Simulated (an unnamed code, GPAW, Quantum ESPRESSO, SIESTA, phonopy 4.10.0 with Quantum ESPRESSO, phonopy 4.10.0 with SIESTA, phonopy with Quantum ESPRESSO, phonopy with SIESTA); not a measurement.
# BN (R3m): phonons from several programs

How far do programs and bases agree on the phonons of BN (R3m)?

Program: Quantum ESPRESSO 7.5. Level of theory: DFT LDA, scalar-relativistic, plane waves, JTH PAW pseudopotentials (first level). Results are calculated unless marked as measured.

Report form: the programs' logs are mostly left out.

### Step 1. Set-up

It takes space group R3m (No. 160, trigonal). Conventional cell: a = 2.502 Å, b = 2.502 Å, c = 10.119 Å, α = 90.00°, β = 90.00°, γ = 120.00°. Nearest to B lie 3 N at 1.44 Å. Nearest to N lie 3 B at 1.44 Å. Farther neighbours and most contacts between anions are not listed.

Structure file:

```cif
data_structure
_symmetry_space_group_name_H-M 'R3m:H'
_symmetry_Int_Tables_number 160
_cell_length_a 2.5022
_cell_length_b 2.5022
_cell_length_c 10.1188
_cell_angle_alpha 90.000
_cell_angle_beta 90.000
_cell_angle_gamma 120.000
_cell_volume 54.87
loop_
_atom_site_label
_atom_site_type_symbol
_atom_site_symmetry_multiplicity
_atom_site_Wyckoff_symbol
_atom_site_fract_x
_atom_site_fract_y
_atom_site_fract_z
_atom_site_occupancy
B1 B 3 a 0.66667 0.33333 0.33300 1
N1 N 3 a 0.00000 0.00000 0.33276 1
```

### Step 2. A probe with smearing

A cheap run with smearing and empty bands tells whether the crystal has a gap, which sets the smearing width and the k meshes later on.

This step: DFT LDA, scalar-relativistic, plane waves, PAW; PAW set soft_1 (unnamed code).

Input file input.yaml:

```yaml
crystal:
  lattice:
    - [1.25112178, 0.7223355, 3.3729344]
    - [-1.25112178, 0.7223355, 3.3729344]
    - [0.0, -1.444671, 3.3729344]
  atoms:
    - { symbol: B, position: [0.0003288, 0.0003288, 0.0003288] }
    - { symbol: "N", position: [0.6672382, 0.6672382, 0.6672382] }
kpoints:
  mp_grid: { grid: [9, 9, 9] }
hamiltonian:
  xc: lda
  pseudopotentials: { kind: paw, paw: { folder: soft_1 }, xc_functional: pbe }
scf:
  occupations: { method: gaussian, width: 0.1 }
output:
  forces: true
  stress: true
  eigenvalues: true
```

Launch:

```
$ dft run input.yaml --threads 4 --pin off --max-ram 9216MiB --backend cpu --events-out ev --progress --plain --runs-dir out
```

Wall time 1.2 s (4 threads of Arm Neoverse V1, shared host); peak memory 0.26 GiB; 2.4 s of CPU time.

Worked out from the results:

| Quantity | Value |
| --- | --- |
| pressure | -4.425 GPa |
| gap on the k-mesh | 4.203 eV |
| volume per atom | 9.145 Å³ |

A gap of 4.2 eV opens on this mesh, so the crystal is taken as an insulator; the start stands at -4.4 GPa.

### Step 3. Relaxing the cell, Quantum ESPRESSO LDA

A level has its own equilibrium cell, which is sought here; levels that aren't relaxed below take the first one's cell. Plane waves with JTH PAW potentials: the basis doesn't move with the atoms and converges with the cutoff.

This step: DFT LDA, scalar-relativistic, plane waves, JTH PAW pseudopotentials (Quantum ESPRESSO 7.5).

Input file relax.py:

```python
import os
import numpy as np
from ase.io import read, write
from ase.calculators.espresso import Espresso, EspressoProfile
from ase.constraints import FixSymmetry
from ase.optimize import BFGS
from ase.filters import FrechetCellFilter

def calculator(label):
    return Espresso(profile=EspressoProfile(command='mpirun -n 4 pw.x -nk 4', pseudo_dir=os.path.abspath('pseudo')), directory=label,
                    pseudopotentials={'B': 'B.upf', 'N': 'N.upf'}, kpts=(10, 10, 10),
                    input_data=dict(ecutwfc=68.0, ecutrho=340.0, occupations='smearing', smearing='gaussian', degauss=0.002, conv_thr=1e-10,
                                    mixing_beta=0.7, electron_maxstep=200, tprnfor=True, tstress=True))

atoms = read('POSCAR')
atoms.set_constraint(FixSymmetry(atoms, symprec=1e-3))
atoms.calc = calculator('relax')
opt = BFGS(FrechetCellFilter(atoms), trajectory='relax.traj')
if not opt.run(fmax=0.002, steps=80):
    raise RuntimeError('relaxation not converged')
print('cell', atoms.cell.cellpar().round(4), 'volume per atom', round(atoms.get_volume() / len(atoms), 4))
```

Input file POSCAR:

```
B  N 
 1.0000000000000000
     1.2511217800000001    0.7223355000000000    3.3729344000000001
    -1.2511217800000001    0.7223355000000000    3.3729344000000001
     0.0000000000000000   -1.4446710000000000    3.3729344000000001
 B   N  
   1   1
Direct
  0.0003288000000000  0.0003288000000000  0.0003288000000000
  0.6672381999999999  0.6672382000000001  0.6672382000000000
```

Launch:

```
$ python relax.py
```

Step by step:

```tsv
step	energy less that of the first step (eV)	largest force (eV/Å)	volume (Å³)
1	0.0000	0.0025	18.29
2	-0.0029	0.0018	18.18
3	-0.0042	0.0003	18.03
4	-0.0043	0.0000	18.02
5	-0.0053	0.0417	16.81
6	-0.0067	0.0172	17.22
7	-0.0066	0.0150	17.14
8	-0.0066	0.0092	17.12
9	-0.0066	0.0029	17.12
10	-0.0066	0.0002	17.12
```

```tsv
conventional cell, symmetrised	before	after	change
a (Å)	2.502	2.487	-0.6 %
b (Å)	2.502	2.487	-0.6 %
c (Å)	10.119	9.587	-5.3 %
volume (Å³/atom)	9.14	8.56	-6.4 %
```

The relaxed structure:

```xyz
2
Lattice="1.2437 0.7180 3.1957 -1.2437 0.7180 3.1957 0.0000 -1.4361 3.1957" Properties=species:S:1:pos:R:3 pbc="T T T"
B     0.0000    0.0000    0.0023
N     0.0000    0.0000    6.3977
```

Numbers from this step:

```
volume per atom : 8.561 Å³
```

The cutoff is raised for this step, since the stress converges more slowly than the forces and a low one would shrink the cell.

### Step 4. Forces on displaced supercells, Quantum ESPRESSO LDA (own cell)

Moving one atom of a 2×2×2 supercell by 0.03 Å and reading all forces gives a row of force constants; symmetry keeps the number of cells small.

Input file forces.py:

```python
import os
import numpy as np
from ase.io import read, write
from ase.calculators.espresso import Espresso, EspressoProfile
from glob import glob

def calculator(label):
    return Espresso(profile=EspressoProfile(command='mpirun -n 4 pw.x -nk 4', pseudo_dir=os.path.abspath('pseudo')), directory=label,
                    pseudopotentials={'B': 'B.upf', 'N': 'N.upf'}, kpts=(5, 5, 5),
                    input_data=dict(ecutwfc=50.0, ecutrho=250.0, occupations='smearing', smearing='gaussian', degauss=0.002, conv_thr=1e-10,
                                    mixing_beta=0.7, electron_maxstep=200, tprnfor=True, tstress=False))

forces = []
for name in sorted(glob('POSCAR-*')):
    atoms = read(name, format='vasp')
    atoms.calc = calculator(name.replace('POSCAR', 'disp'))
    forces.append(atoms.get_forces())
    print(name, 'energy', round(atoms.get_potential_energy(), 6), 'eV  largest force', round(float(abs(forces[-1]).max()), 5), 'eV/A', flush=True)
np.save('forces.npy', np.array(forces))
```

Input file POSCAR:

```
B  N 
 1.0000000000000000
     1.2436568101675636    0.7180255941297516    3.1956713000000017
    -1.2436568101675634    0.7180255941297518    3.1956713000000017
     0.0000000000000000   -1.4360511882595124    3.1956713000000030
 B   N  
   1   1
Direct
  0.0002388000000000  0.0002388000000000  0.0002388000000000
  0.6673282000000000  0.6673282000000000  0.6673282000000000
```

Input file displace.py:

```python
import phonopy
from phonopy.interface.calculator import read_crystal_structure, write_supercells_with_displacements

cell, info = read_crystal_structure('POSCAR', interface_mode='vasp')
ph = phonopy.Phonopy(cell, supercell_matrix=[2, 2, 2], primitive_matrix='P')
ph.generate_displacements(distance=0.03)
write_supercells_with_displacements('vasp', ph.supercell, ph.supercells_with_displacements)
ph.save('phonopy_disp.yaml')
print(len(ph.supercells_with_displacements), 'displaced supercells of', len(ph.supercell), 'atoms')
```

Launch:

```
$ python displace.py
$ python forces.py
```

The largest force components lie between 0.54 and 0.60 eV/Å. The forces are taken at 50 Ry, well under the cutoff of the relaxation, so they carry a larger basis error.

### Step 5. From forces to phonons, Quantum ESPRESSO LDA (own cell)

Forces over shifts give the constants, symmetry fills in the rest, and the drift of the forces is removed so that the acoustic modes vanish at Γ. Only wavevectors that fit the supercell are exact.

Input file phonons.py:

```python
import numpy as np
import phonopy

ph = phonopy.load('phonopy_disp.yaml', produce_fc=False, is_nac=False)
f = np.load('forces.npy')
ph.forces = f - f.mean(axis=1, keepdims=True)
ph.produce_force_constants()
ph.symmetrize_force_constants()
ph.run_mesh([2, 2, 2], is_gamma_center=True)
for q, w, x in zip(ph.mesh.qpoints, ph.mesh.weights, ph.mesh.frequencies):
    print('q', np.round(q, 4), 'weight', w, 'THz', np.round(x, 3))
ph.run_mesh([15, 15, 15], is_gamma_center=True)
ph.run_thermal_properties(temperatures=[100, 300], cutoff_frequency=0.05)
for t, F, S, C in zip(*ph.thermal_properties.thermal_properties):
    print(f'T {t:.0f} K  F {F:.3f} kJ/mol  S {S:.3f} J/K/mol  Cv {C:.3f} J/K/mol')
```

Launch:

```
$ python phonons.py
```

Worked out from the results:

| Quantity | Value |
| --- | --- |
| share of modes beyond 3i cm⁻¹ on the dense interpolated mesh | 0 |
| mean frequency | 838.1 cm⁻¹ |
| Debye temperature (second moment) | 1743 K |
| logarithmic mean frequency | 705.2 cm⁻¹ |
| lowest frequency on the path | 0 cm⁻¹ |
| highest optical zone-centre mode (no LO-TO term) | 1389 cm⁻¹ |
| lowest optical zone-centre mode | 755.9 cm⁻¹ |
| lowest mode on the q mesh (acoustic ones at the zone centre apart) | 54.69 cm⁻¹ |
| zero-point energy per atom | 155.8 meV |
| heat capacity at 300 K | 9.826 J/(mol atoms K) |
| vibrational entropy at 300 K | 6.717 J/(mol atoms K) |

No LO-TO term; unit eigenvectors of the mass-weighted matrix. The modes at Γ (shares of kinetic energy by element, %):

```tsv
mode	frequency (cm⁻¹)	B %	N %
1	0.0	44	56
2	0.0	44	56
3	0.0	44	56
4	755.9	56	44
5	1389.0	56	44
6	1389.0	56	44
```

Displacements in mode 4 (755.9 cm⁻¹), the largest set to 1:
```
B1   0.00  0.00  1.00
N2   0.00  0.00 -0.77
```

Displacements in mode 5 (1389.0 cm⁻¹), the largest set to 1:
```
B1   0.00  1.00  0.00
N2   0.00 -0.77  0.00
```

Frequencies (cm⁻¹) at each irreducible wavevector; negative means imaginary. Frequencies by wavevector:

```tsv
q (fractions)	star	mode 1	mode 2	mode 3	mode 4	mode 5	mode 6
0 0 0	1	0	0	0	755.9	1389	1389
-0.5 0 0	3	314.4	547.1	604.1	1168	1289	1327
-0.5 -0.5 0	3	331.6	550.3	626	1167	1290	1308
-0.5 -0.5 -0.5	1	54.69	54.69	120.6	811.1	1392	1392
```

Phonopy, no LO-TO term. Phonon branches along the path, in cm⁻¹:

```tsv
point	branch 1	branch 2	branch 3	branch 4	branch 5	branch 6
Γ	0	0	0	756	1389	1389
halfway	39	39	85	784	1390	1390
T	55	55	121	811	1392	1392
halfway	234	432	728	751	1351	1387
H2	331	604	829	1082	1211	1363
jump to H0	331	604	829	1082	1211	1363
halfway	325	596	741	1120	1235	1356
L	314	547	604	1168	1289	1327
halfway	210	373	688	756	1344	1398
Γ	0	0	0	756	1389	1389
halfway	246	508	660	845	1343	1379
S0	334	598	850	1090	1195	1366
jump to S2	334	598	850	1090	1195	1366
halfway	332	617	674	1138	1248	1341
F	332	550	626	1167	1290	1308
halfway	219	379	698	751	1346	1394
Γ	0	0	0	756	1389	1389
```

The phonon density of states has structure finer than the step of the table below, so its rows give means over 50 cm⁻¹, whole bins alone (the curve runs from -10 to 1452 cm⁻¹). Peaks (cm⁻¹: height): B 275.0: 0.00198, 615.1: 0.0105, 1350.5: 0.0138; N 320.9: 0.0114, 403.7: 0.00199, 541.6: 0.00259, 661.1: 0.0029, 1083.9: 0.00371, 1359.7: 0.00778.

Phonopy on the run's constants, 21x21x21 mesh, Gaussian sigma 10.4 cm-1. Phonon density of states against wavenumber; means over each step; values in 1/cm⁻¹/cell:

```tsv
wavenumber (cm⁻¹)	B	N
50	1.2e-4	1.5e-4
100	4.0e-4	5.4e-4
150	9.6e-4	0.00136
200	0.00114	0.00193
250	0.00140	0.00318
300	0.00160	0.00779
350	7.6e-4	0.00358
400	8.9e-4	0.00113
450	7.8e-4	9.7e-4
500	0.00105	0.00131
550	0.00169	0.00204
600	0.00706	0.00200
650	0.00614	0.00254
700	0.00334	0.00216
750	0.00245	0.00217
800	0.00119	0.00143
850	5.9e-4	9.5e-4
900	4.7e-4	8.4e-4
950	4.8e-4	9.4e-4
1000	5.6e-4	0.00125
1050	6.7e-4	0.00201
1100	5.4e-4	0.00324
1150	1.8e-4	0.00188
1200	9.7e-4	1.7e-4
1250	0.00234	7.5e-4
1300	0.00494	0.00319
1350	0.0114	0.00658
1400	0.00587	0.00385
```

Harmonic thermodynamic functions per atom, summed by phonopy over a mesh off the zone centre; melting is ignored. Thermodynamic functions:

```tsv
T (K)	F_vib (meV/atom)	S (J/mol-atom/K)	C_V (J/mol-atom/K)
0	155.8	0	0
50	155.8	0.162	0.406
100	155.6	0.896	2.038
200	153.4	3.535	6.052
300	148.1	6.717	9.826
400	139.4	10	13.06
500	127.4	13.21	15.64
600	112.1	16.24	17.6
700	93.78	19.07	19.07
800	72.64	21.69	20.17
900	48.89	24.11	21.01
1000	22.72	26.36	21.66
```

The lowest mode on the 2×2×2 mesh, acoustic ones at Γ apart, lies at 55 cm⁻¹.

### Step 6. The level's own cell, SIESTA LDA TZP

A level has its own equilibrium cell, which is sought here; levels that aren't relaxed below take the first one's cell. Strictly confined atomic orbitals (TZP) keep the basis small; forces then carry an error of the basis and a ripple from the real-space grid.

This step: DFT LDA, numerical atomic orbitals (TZP), PseudoDojo norm-conserving pseudopotentials converted to PSML (SIESTA 5.4.2).

Input file relax.py:

```python
import os
import numpy as np
from ase.io import read, write
from ase.units import Rydberg
from ase.calculators.siesta import Siesta
from ase.calculators.siesta.parameters import Species
from ase.constraints import FixSymmetry
from ase.optimize import BFGS
from ase.filters import FrechetCellFilter

def calculator(label):
    return Siesta(label='siesta', directory=label, command='mpirun -n 4 siesta < PREFIX.fdf > PREFIX.out', xc='PW92', basis_set='TZP',
                  energy_shift=0.01 * Rydberg, mesh_cutoff=800 * Rydberg, spin='non-polarized', pseudo_path=os.path.abspath('pseudo'), symlink_pseudos=True,
                  species=[Species(symbol=e, basis_set='TZP', pseudopotential=e + '.psml') for e in ['B', 'N']],
                  fdf_arguments={'kgrid.MonkhorstPack': ['10 0 0 0.0', '0 10 0 0.0', '0 0 10 0.0'], 'SCF.DM.Tolerance': 1e-6, 'MaxSCFIterations': 200, 'SCF.MustConverge': True,
                                 'ElectronicTemperature': '0.01 eV', 'SCF.Mixer.Weight': 0.2, 'SCF.Mixer.History': 8, 'Diag.ParallelOverK': True,
                                 'Grid.CellSampling': ['0.5 0.5 0.0', '0.5 0.0 0.5', '0.0 0.5 0.5']})

atoms = read('POSCAR')
atoms.set_constraint(FixSymmetry(atoms, symprec=1e-3))
atoms.calc = calculator('relax')
opt = BFGS(FrechetCellFilter(atoms), trajectory='relax.traj')
if not opt.run(fmax=0.002, steps=80):
    raise RuntimeError('relaxation not converged')
print('cell', atoms.cell.cellpar().round(4), 'volume per atom', round(atoms.get_volume() / len(atoms), 4))
```

POSCAR is that of step 4.

Launch:

```
$ python relax.py
```

The steps of the relaxation:

```tsv
step	energy less that of the first step (eV)	largest force (eV/Å)	volume (Å³)
1	0.0000	0.0130	17.12
2	-0.0024	0.0074	17.20
3	-0.0035	0.0008	17.29
4	-0.0035	0.0010	17.28
5	-0.0040	0.0031	17.16
6	-0.0042	0.0034	17.03
7	-0.0044	0.0027	16.94
8	-0.0044	0.0012	16.94
```

```tsv
conventional cell, symmetrised	before	after	change
a (Å)	2.487	2.500	+0.5 %
b (Å)	2.487	2.500	+0.5 %
c (Å)	9.587	9.384	-2.1 %
volume (Å³/atom)	8.56	8.47	-1.1 %
```

Final coordinates:

```
B N
1.0
     1.25019    0.72180    3.12814
    -1.25019    0.72180    3.12814
     0.00000   -1.44360    3.12814
B N
1 1
Direct
  0.00027 0.00027 0.00027
  0.66738 0.66738 0.66738
```

Worked out from the results:

| Item | Value |
| --- | --- |
| volume per atom | 8.468 Å³ |

Its volume is 1.1 % below that of the first level.

### Step 7. Forces on displaced supercells, SIESTA LDA TZP (own cell)

Input file forces.py:

```python
import os
import numpy as np
from ase.io import read, write
from ase.units import Rydberg
from ase.calculators.siesta import Siesta
from ase.calculators.siesta.parameters import Species
from glob import glob

def calculator(label):
    return Siesta(label='siesta', directory=label, command='mpirun -n 4 siesta < PREFIX.fdf > PREFIX.out', xc='PW92', basis_set='TZP',
                  energy_shift=0.01 * Rydberg, mesh_cutoff=800 * Rydberg, spin='non-polarized', pseudo_path=os.path.abspath('pseudo'), symlink_pseudos=True,
                  species=[Species(symbol=e, basis_set='TZP', pseudopotential=e + '.psml') for e in ['B', 'N']],
                  fdf_arguments={'kgrid.MonkhorstPack': ['5 0 0 0.0', '0 5 0 0.0', '0 0 5 0.0'], 'SCF.DM.Tolerance': 1e-6, 'MaxSCFIterations': 200, 'SCF.MustConverge': True,
                                 'ElectronicTemperature': '0.01 eV', 'SCF.Mixer.Weight': 0.2, 'SCF.Mixer.History': 8, 'Diag.ParallelOverK': True,
                                 'Grid.CellSampling': ['0.5 0.5 0.0', '0.5 0.0 0.5', '0.0 0.5 0.5']})

forces = []
for name in sorted(glob('POSCAR-*')):
    atoms = read(name, format='vasp')
    atoms.calc = calculator(name.replace('POSCAR', 'disp'))
    forces.append(atoms.get_forces())
    print(name, 'energy', round(atoms.get_potential_energy(), 6), 'eV  largest force', round(float(abs(forces[-1]).max()), 5), 'eV/A', flush=True)
np.save('forces.npy', np.array(forces))
```

Input file POSCAR:

```
B  N 
 1.0000000000000000
     1.2501901868581520    0.7217976242541143    3.1281445038457161
    -1.2501901868581522    0.7217976242541143    3.1281445038457165
     0.0000000000000000   -1.4435952985082328    3.1281444923085640
 B   N  
   1   1
Direct
  0.0002698000000000  0.0002698000000000  0.0002698000000000
  0.6673831000000000  0.6673831000000001  0.6673830999999997
```

displace.py is that of step 4.

Launch:

```
$ python displace.py
$ python forces.py
```

Numbers from this step:

- net force left over, by displaced cell: 0.00377, 0.00353, 0.00503, 0.00522 eV/Å

The largest force components lie between 0.56 and 0.62 eV/Å.

### Step 8. Force constants by phonopy, SIESTA LDA TZP (own cell)

phonons.py is that of step 5.

Launch:

```
$ python phonons.py
```

Numbers from this step:

```
mean frequency                                                     : 840.1 cm⁻¹
Debye temperature (second moment)                                  : 1750 K
logarithmic mean frequency                                         : 706.7 cm⁻¹
highest optical zone-centre mode (no LO-TO term)                   : 1404 cm⁻¹
lowest optical zone-centre mode                                    : 735.8 cm⁻¹
lowest mode on the q mesh (acoustic ones at the zone centre apart) : 56.99 cm⁻¹
zero-point energy per atom                                         : 156.2 meV
heat capacity at 300 K                                             : 9.849 J/(mol atoms K)
vibrational entropy at 300 K                                       : 6.689 J/(mol atoms K)
```

No LO-TO term; unit eigenvectors of the mass-weighted matrix. Modes at Γ, with each element's share of the kinetic energy:

```tsv
mode	frequency (cm⁻¹)	B %	N %
1	0.0	44	56
2	0.0	44	56
3	0.0	44	56
4	735.8	56	44
5	1403.6	56	44
6	1403.6	56	44
```

Frequencies (cm⁻¹) at each irreducible wavevector; negative means imaginary. Frequencies by wavevector:

```tsv
q (fractions)	star	mode 1	mode 2	mode 3	mode 4	mode 5	mode 6
0 0 0	1	0	0	0	735.8	1404	1404
-0.5 0 0	3	314.7	542.7	594.8	1171	1306	1327
-0.5 -0.5 0	3	334	546.4	621.7	1170	1307	1308
-0.5 -0.5 -0.5	1	56.99	56.99	139	798.2	1407	1407
```

Phonopy, no LO-TO term. The phonon branches at the labelled points (cm⁻¹):

```tsv
point	branch 1	branch 2	branch 3	branch 4	branch 5	branch 6
Γ	0	0	0	736	1404	1404
halfway	40	40	98	768	1405	1405
T	57	57	139	798	1407	1407
halfway	242	427	720	746	1367	1397
H2	332	601	820	1086	1218	1375
jump to H0	332	601	820	1086	1218	1375
halfway	325	588	738	1123	1239	1368
L	315	543	595	1171	1306	1326
halfway	212	370	672	754	1360	1408
Γ	0	0	0	736	1404	1404
halfway	249	506	645	845	1358	1387
S0	335	594	842	1096	1198	1378
jump to S2	335	594	842	1096	1198	1378
halfway	334	613	668	1142	1253	1352
F	334	546	622	1170	1307	1308
halfway	223	377	684	748	1362	1404
Γ	0	0	0	736	1404	1404
```

(Part 1 of 2 ends here.)

[Host names and launcher messages were left out of these logs when they were recorded.]

[Logs are printed without paths, hosts, clocks, repeated set-up lines and the standing remarks that a program may print on its own settings, such as how far it seeks lower states.]

[Hosts, paths, dates, database ids (printed as entryN), source tags and the programs' standing remarks are cut or masked in the printed files.]
